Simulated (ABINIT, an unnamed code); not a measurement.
## TlBr (Fm-3m): G0W0 with ABINIT, start to end

Aim: the G0W0 gap of TlBr (Fm-3m) on LDA, step by step.

Main program and level: ABINIT 10.8.3; LDA and many-body steps on it, plane waves.

### Step 1. Set-up

The structure is cubic, space group Fm-3m (No. 225). Conventional cell: a = 6.684 Å, b = 6.684 Å, c = 6.684 Å, α = 90.00°, β = 90.00°, γ = 90.00°. Nearest to Tl lie 6 Br at 3.34 Å. Br has 6 Tl at 3.34 Å nearest. Farther neighbours and most contacts between anions are not listed.

The cell and positions are those that the Materials Project relaxed with its own functionals (PBE, PBE+U or r2SCAN), kept fixed. This is not the form that TlBr usually takes at ambient conditions. Spin-orbit coupling is left out unless a step names it.

### Step 2. Ground state

This step: ABINIT 10.8.3; DFT, LDA, plane waves, norm-conserving pseudopotentials.

The ground-state density comes first.

run.abi reads:

```
acell 3*1.0 Angstrom
rprim 
  0.000000000000 3.342041763500 3.342041763500
  3.342041763500 -0.000000000000 3.342041763500
  3.342041763500 3.342041763500 0.000000000000
ntypat 2
znucl 81 35
natom 2
typat 1 2
xred 
  0.000000000000 0.000000000000 0.000000000000
  0.500000000000 0.500000000000 0.500000000000
pp_dirpath "pseudos"
pseudos "Tl.upf, Br.upf"
ecut 27
ngkpt 6 6 6
nshiftk 1
shiftk 0 0 0
kptopt 1
chksymbreak 0
nband 15
occopt 1
tolvrs 1e-10
nstep 60
prtwf 0
optforces 0
optstress 0
indata_prefix "in"
outdata_prefix "out"
tmpdata_prefix "tmp"
```

The run is started by

```sh
> OMP_NUM_THREADS=1 mpirun -n 4 abinit run.abi > log
```

Numbers of over 12 decimals in the logs are rounded to 6 here.

Output:

```text
.Version 10.8.3 of ABINIT. v10.8.2 released Aug 2026.

 Symmetries : space group Fm -3 m (#225); Bravais cF (face-center cubic)
================================================================================
 Values of the parameters that define the memory need of the present run
     intxc =       0    ionmov =       0      iscf =       7    lmnmax =       6
     lnmax =       6     mgfft =      45  mpssoang =       3    mqgrid =    3001
     natom =       2  nloc_mem =       1    nspden =       1   nspinor =       1
    nsppol =       1      nsym =      48    n1xccc =    2501    ntypat =       2
    occopt =       1   xclevel =       1
-    mband =          15        mffmem =           1         mkmem =           4
       mpw =        3399          nfft =       91125          nkpt =          16
================================================================================
  Rough estimation (10% accuracy) of disk space for files :
================================================================================

--------------------------------------------------------------------------------
------------- Echo of variables that govern the present computation ------------
--------------------------------------------------------------------------------
 -outvars: echo values of preprocessed input variables --------
            acell      1.8897261259E+00  1.8897261259E+00  1.8897261259E+00 Bohr

      chksymbreak           0
             ecut      2.70000000E+01 Hartree
-          fftalg         312

              ixc       -1012
              kpt      0.00000000E+00  0.00000000E+00  0.00000000E+00
                       1.66666667E-01  0.00000000E+00  0.00000000E+00
                       3.33333333E-01  0.00000000E+00  0.00000000E+00
                       5.00000000E-01  0.00000000E+00  0.00000000E+00
                       1.66666667E-01  1.66666667E-01  0.00000000E+00
                       3.33333333E-01  1.66666667E-01  0.00000000E+00
                       5.00000000E-01  1.66666667E-01  0.00000000E+00
                      -3.33333333E-01  1.66666667E-01  0.00000000E+00
                      -1.66666667E-01  1.66666667E-01  0.00000000E+00
   [... 5 further rows ...]
                      -3.33333333E-01  3.33333333E-01  1.66666667E-01
                      -3.33333333E-01  5.00000000E-01  1.66666667E-01
         kptrlatt        6    0    0      0    6    0      0    0    6
          kptrlen      5.35891648E+01
P           mkmem           4
            natom           2
            nband          15
            ngfft          45      45      45
             nkpt          16
            nstep          60
             nsym          48
           ntypat           2
              occ      2.000000  2.000000  2.000000  2.000000  2.000000  2.000000
                       2.000000  2.000000  2.000000  2.000000  0.000000  0.000000
[...]
optforces           0
        optstress           0
            prtwf           0
            rprim      0.0000000000E+00  3.3420417635E+00  3.3420417635E+00
[...]
spgroup         225

           tolvrs      1.00000000E-10

             xred      0.0000000000E+00  0.0000000000E+00  0.0000000000E+00
[...]
znucl       81.00000   35.00000

================================================================================

 chkinp: Checking input parameters for consistency.

================================================================================
== DATASET  1 ==================================================================
-   mpi_nproc: 4, omp_nthreads: 1 (-1 if OMP is not activated)

--- !DatasetInfo
iteration_state: {dtset: 1, }
dimensions: {natom: 2, nkpt: 16, mband: 15, nsppol: 1, nspinor: 1, nspden: 1, mpw: 3399, }
cutoff_energies: {ecut:  27.0, pawecutdg:  -1.0, }
electrons: {nelect:   2.00000000E+01, charge:   0.00000000E+00, occopt:   1.00000000E+00, tsmear:   1.00000000E-02, }

 Real(R)+Recip(G) space primitive vectors, cartesian coordinates (Bohr,Bohr^-1):
 R(1)=  0.0000000  6.3155436  6.3155436  G(1)= -0.0791697  0.0791697  0.0791697
 R(2)=  6.3155436  0.0000000  6.3155436  G(2)=  0.0791697 -0.0791697  0.0791697
 R(3)=  6.3155436  6.3155436  0.0000000  G(3)=  0.0791697  0.0791697 -0.0791697
 Unit cell volume ucvol=  5.0380470E+02 bohr^3
 Angles (23,13,12)=  6.00000000E+01  6.00000000E+01  6.00000000E+01 degrees

 getcut: wavevector=  0.0000  0.0000  0.0000  ngfft=  45  45  45
         ecut(hartree)=     27.000   => boxcut(ratio)=   2.10610

--- Pseudopotential description ------------------------------------------------
- Tl Generated using ONCVPSP code by D. R. Hamann
- 81.00000  13.00000  180309                  znucl, zion, pspdat
12 -1012 2 -1 1936                            pspcod,pspxc,lmax,lloc,mmax
     nproj     2     2     2
  pspatm : epsatm=   37.12709760
         --- l  ekb(1:nproj) -->
[...]
pspatm: atomic psp has been read  and splines computed

- Br Generated using ONCVPSP code by D. R. Hamann
- 35.00000   7.00000  180309                  znucl, zion, pspdat
12 -1012 2 -1 1084                            pspcod,pspxc,lmax,lloc,mmax
     nproj     2     2     2
  pspatm : epsatm=   10.24179696
         --- l  ekb(1:nproj) -->
[...]
2    2.423121    0.400160
 pspatm: atomic psp has been read  and splines computed

   9.47377891E+02                                ecore*ucvol(ha*bohr**3)
--------------------------------------------------------------------------------

_setup2: Arith. and geom. avg. npw (full set) are    3375.394    3375.374

================================================================================

--- !BeginCycle
iteration_state: {dtset: 1, }
solver: {iscf: 7, nstep: 60, nline: 4, wfoptalg: 0, }
tolerances: {tolvrs: 1.00E-10, }

     iter   Etot(hartree)      deltaE(h)  residm     vres2
 ETOT  1  -76.275857770691    -7.628E+01 3.337E-01 1.057E+02
 ETOT  2  -76.506408313154    -2.306E-01 5.433E-03 1.260E+01
 ETOT  3  -76.508600956025    -2.193E-03 3.614E-03 3.231E-01
 ETOT  4  -76.508616905150    -1.595E-05 1.403E-03 1.179E-02
 ETOT  5  -76.508617724665    -8.195E-07 6.523E-04 7.424E-04
 ETOT  6  -76.508617759462    -3.480E-08 1.202E-03 3.033E-05
 ETOT  7  -76.508617762589    -3.127E-09 1.066E-03 2.417E-06
 ETOT  8  -76.508617762873    -2.834E-10 1.230E-03 5.916E-08
 ETOT  9  -76.508617762883    -1.037E-11 6.604E-04 3.085E-10
 ETOT 10  -76.508617762877     5.642E-12 5.554E-04 2.432E-13

 At SCF step   10       vres2   =  2.43E-13 < tolvrs=  1.00E-10 =>converged.

--- !ResultsGS
iteration_state: {dtset: 1, }
comment   : Summary of ground state results
lattice_vectors:
- [  0.0000000,   6.3155436,   6.3155436, ]
- [  6.3155436,  -0.0000000,   6.3155436, ]
- [  6.3155436,   6.3155436,   0.0000000, ]
lattice_lengths: [   8.93153,    8.93153,    8.93153, ]
lattice_angles: [ 60.000,  60.000,  60.000, ] # degrees, (23, 13, 12)
lattice_volume:   5.0380470E+02
convergence: {deltae:  5.642E-12, res2:  2.432E-13, residm:  5.554E-04, diffor:  0.000E+00, }
etotal    :  -7.65086178E+01
entropy   :   0.00000000E+00
fermie    :   3.25865103E-02
cartesian_stress_tensor: null
pressure_GPa: null
xred      :
- [  0.0000E+00,   0.0000E+00,   0.0000E+00, Tl]
- [  5.0000E-01,   5.0000E-01,   5.0000E-01, Br]
cartesian_forces: null
force_length_stats: {min: null, max: null, mean: null, }

 Integrated electronic density in atomic spheres:
 ------------------------------------------------
 Atom  Sphere_radius  Integrated_density
    1        2.00000          9.38110162
    2        2.00000          4.20892409
================================================================================

 ----iterations are completed or convergence reached----

 Mean square residual over all n,k,spin=   27.629E-07; max=  55.538E-05
 reduced coordinates (array xred) for    2 atoms
       0.000000000000      0.000000000000      0.000000000000
       0.500000000000      0.500000000000      0.500000000000
 rms dE/dt=  0.0000E+00; max dE/dt=  0.0000E+00; dE/dt below (all hartree)
    1       0.000000000000      0.000000000000      0.000000000000
    2       0.000000000000      0.000000000000      0.000000000000

 cartesian coordinates (angstrom) at end:
    1      0.000000     0.000000     0.000000
    2      3.342042     3.342042     3.342042
 length scales=  1.889726125908  1.889726125908  1.889726125908 bohr
              =  1.000000000000  1.000000000000  1.000000000000 angstroms
 prteigrs : about to open file out_EIG
 Fermi (or HOMO) energy (hartree) =   0.03259   Average Vxc (hartree)=  -0.32056
 Eigenvalues (hartree) for nkpt=  16  k points:
 kpt#   1, nband= 15, wtk=  0.00463, kpt=  0.0000  0.0000  0.0000 (reduced coord)
  -0.47455   -0.33154   -0.33154   -0.33154   -0.33141   -0.33141   -0.12622   -0.02485
  -0.02485   -0.02485    0.25471    0.25471    0.25471    0.32708    0.32708
 prteigrs : prtvol=0 or 1, do not print more k-points.

--- !EnergyTerms
iteration_state     : {dtset: 1, }
comment             : Components of total free energy in Hartree
kinetic             :  3.56943583853680E+01
hartree             :  1.61956658996927E+01
xc                  : -2.40686931715519E+01
Ewald energy        : -4.74160019527861E+01
psp_core            :  1.88044670665016E+00
local_psp           : -5.05606072887752E+01
non_local_psp       : -8.23378634147491E+00
total_energy        : -7.65086177628774E+01
total_energy_eV     : -2.08190554909178E+03
band_energy         : -4.68592878213840E+00

== END DATASET(S) ==============================================================
================================================================================

 -outvars: echo values of variables after computation  --------
           etotal     -7.6508617763E+01
            nband          15
             nkpt          16
          spgroup         225
 [... the other variables as echoed above ...]

 Calculation completed.
```

It took 18 s on 4 MPI ranks of Arm Neoverse N1, shared host; peak memory 0.33 GiB.

This step gave:

| Quantity | Value |
| --- | --- |
| total energy | -2081.9055 eV |
| gap | 1.960 eV |
| k of the valence top | 0.5, 0, 0 |
| k of the conduction bottom | 0.5, 0, 0 |
| least direct gap | 1.960 eV |

The gap is direct, at (0.500, 0.000, 0.000).

(Continued in part 2 of 3.)

[Paths, hosts, dates, memory and timing lines, banners, echoed tables and standing remarks are left out of the program output.]

[Logs are printed without paths, hosts, clocks, repeated set-up lines and the standing remarks that a program may print on its own settings, such as how far it seeks lower states.]

[Runs of the session that timed out or met a known fault of the program may be left out.]

[Hosts, paths, dates, database ids (printed as entryN), source tags and the programs' standing remarks are cut or masked in the printed files.]

[G0W0 gaps are taken among the corrected bands and points alone; a level outside them can change the order at an edge.]

[Where the unnamed code stands beside ABINIT at settings called matched, ABINIT's density can come from a denser mesh and the files from another edition; pairs whose starting gaps differed by over 0.03 eV were left out, so agreement reads better than it is.]
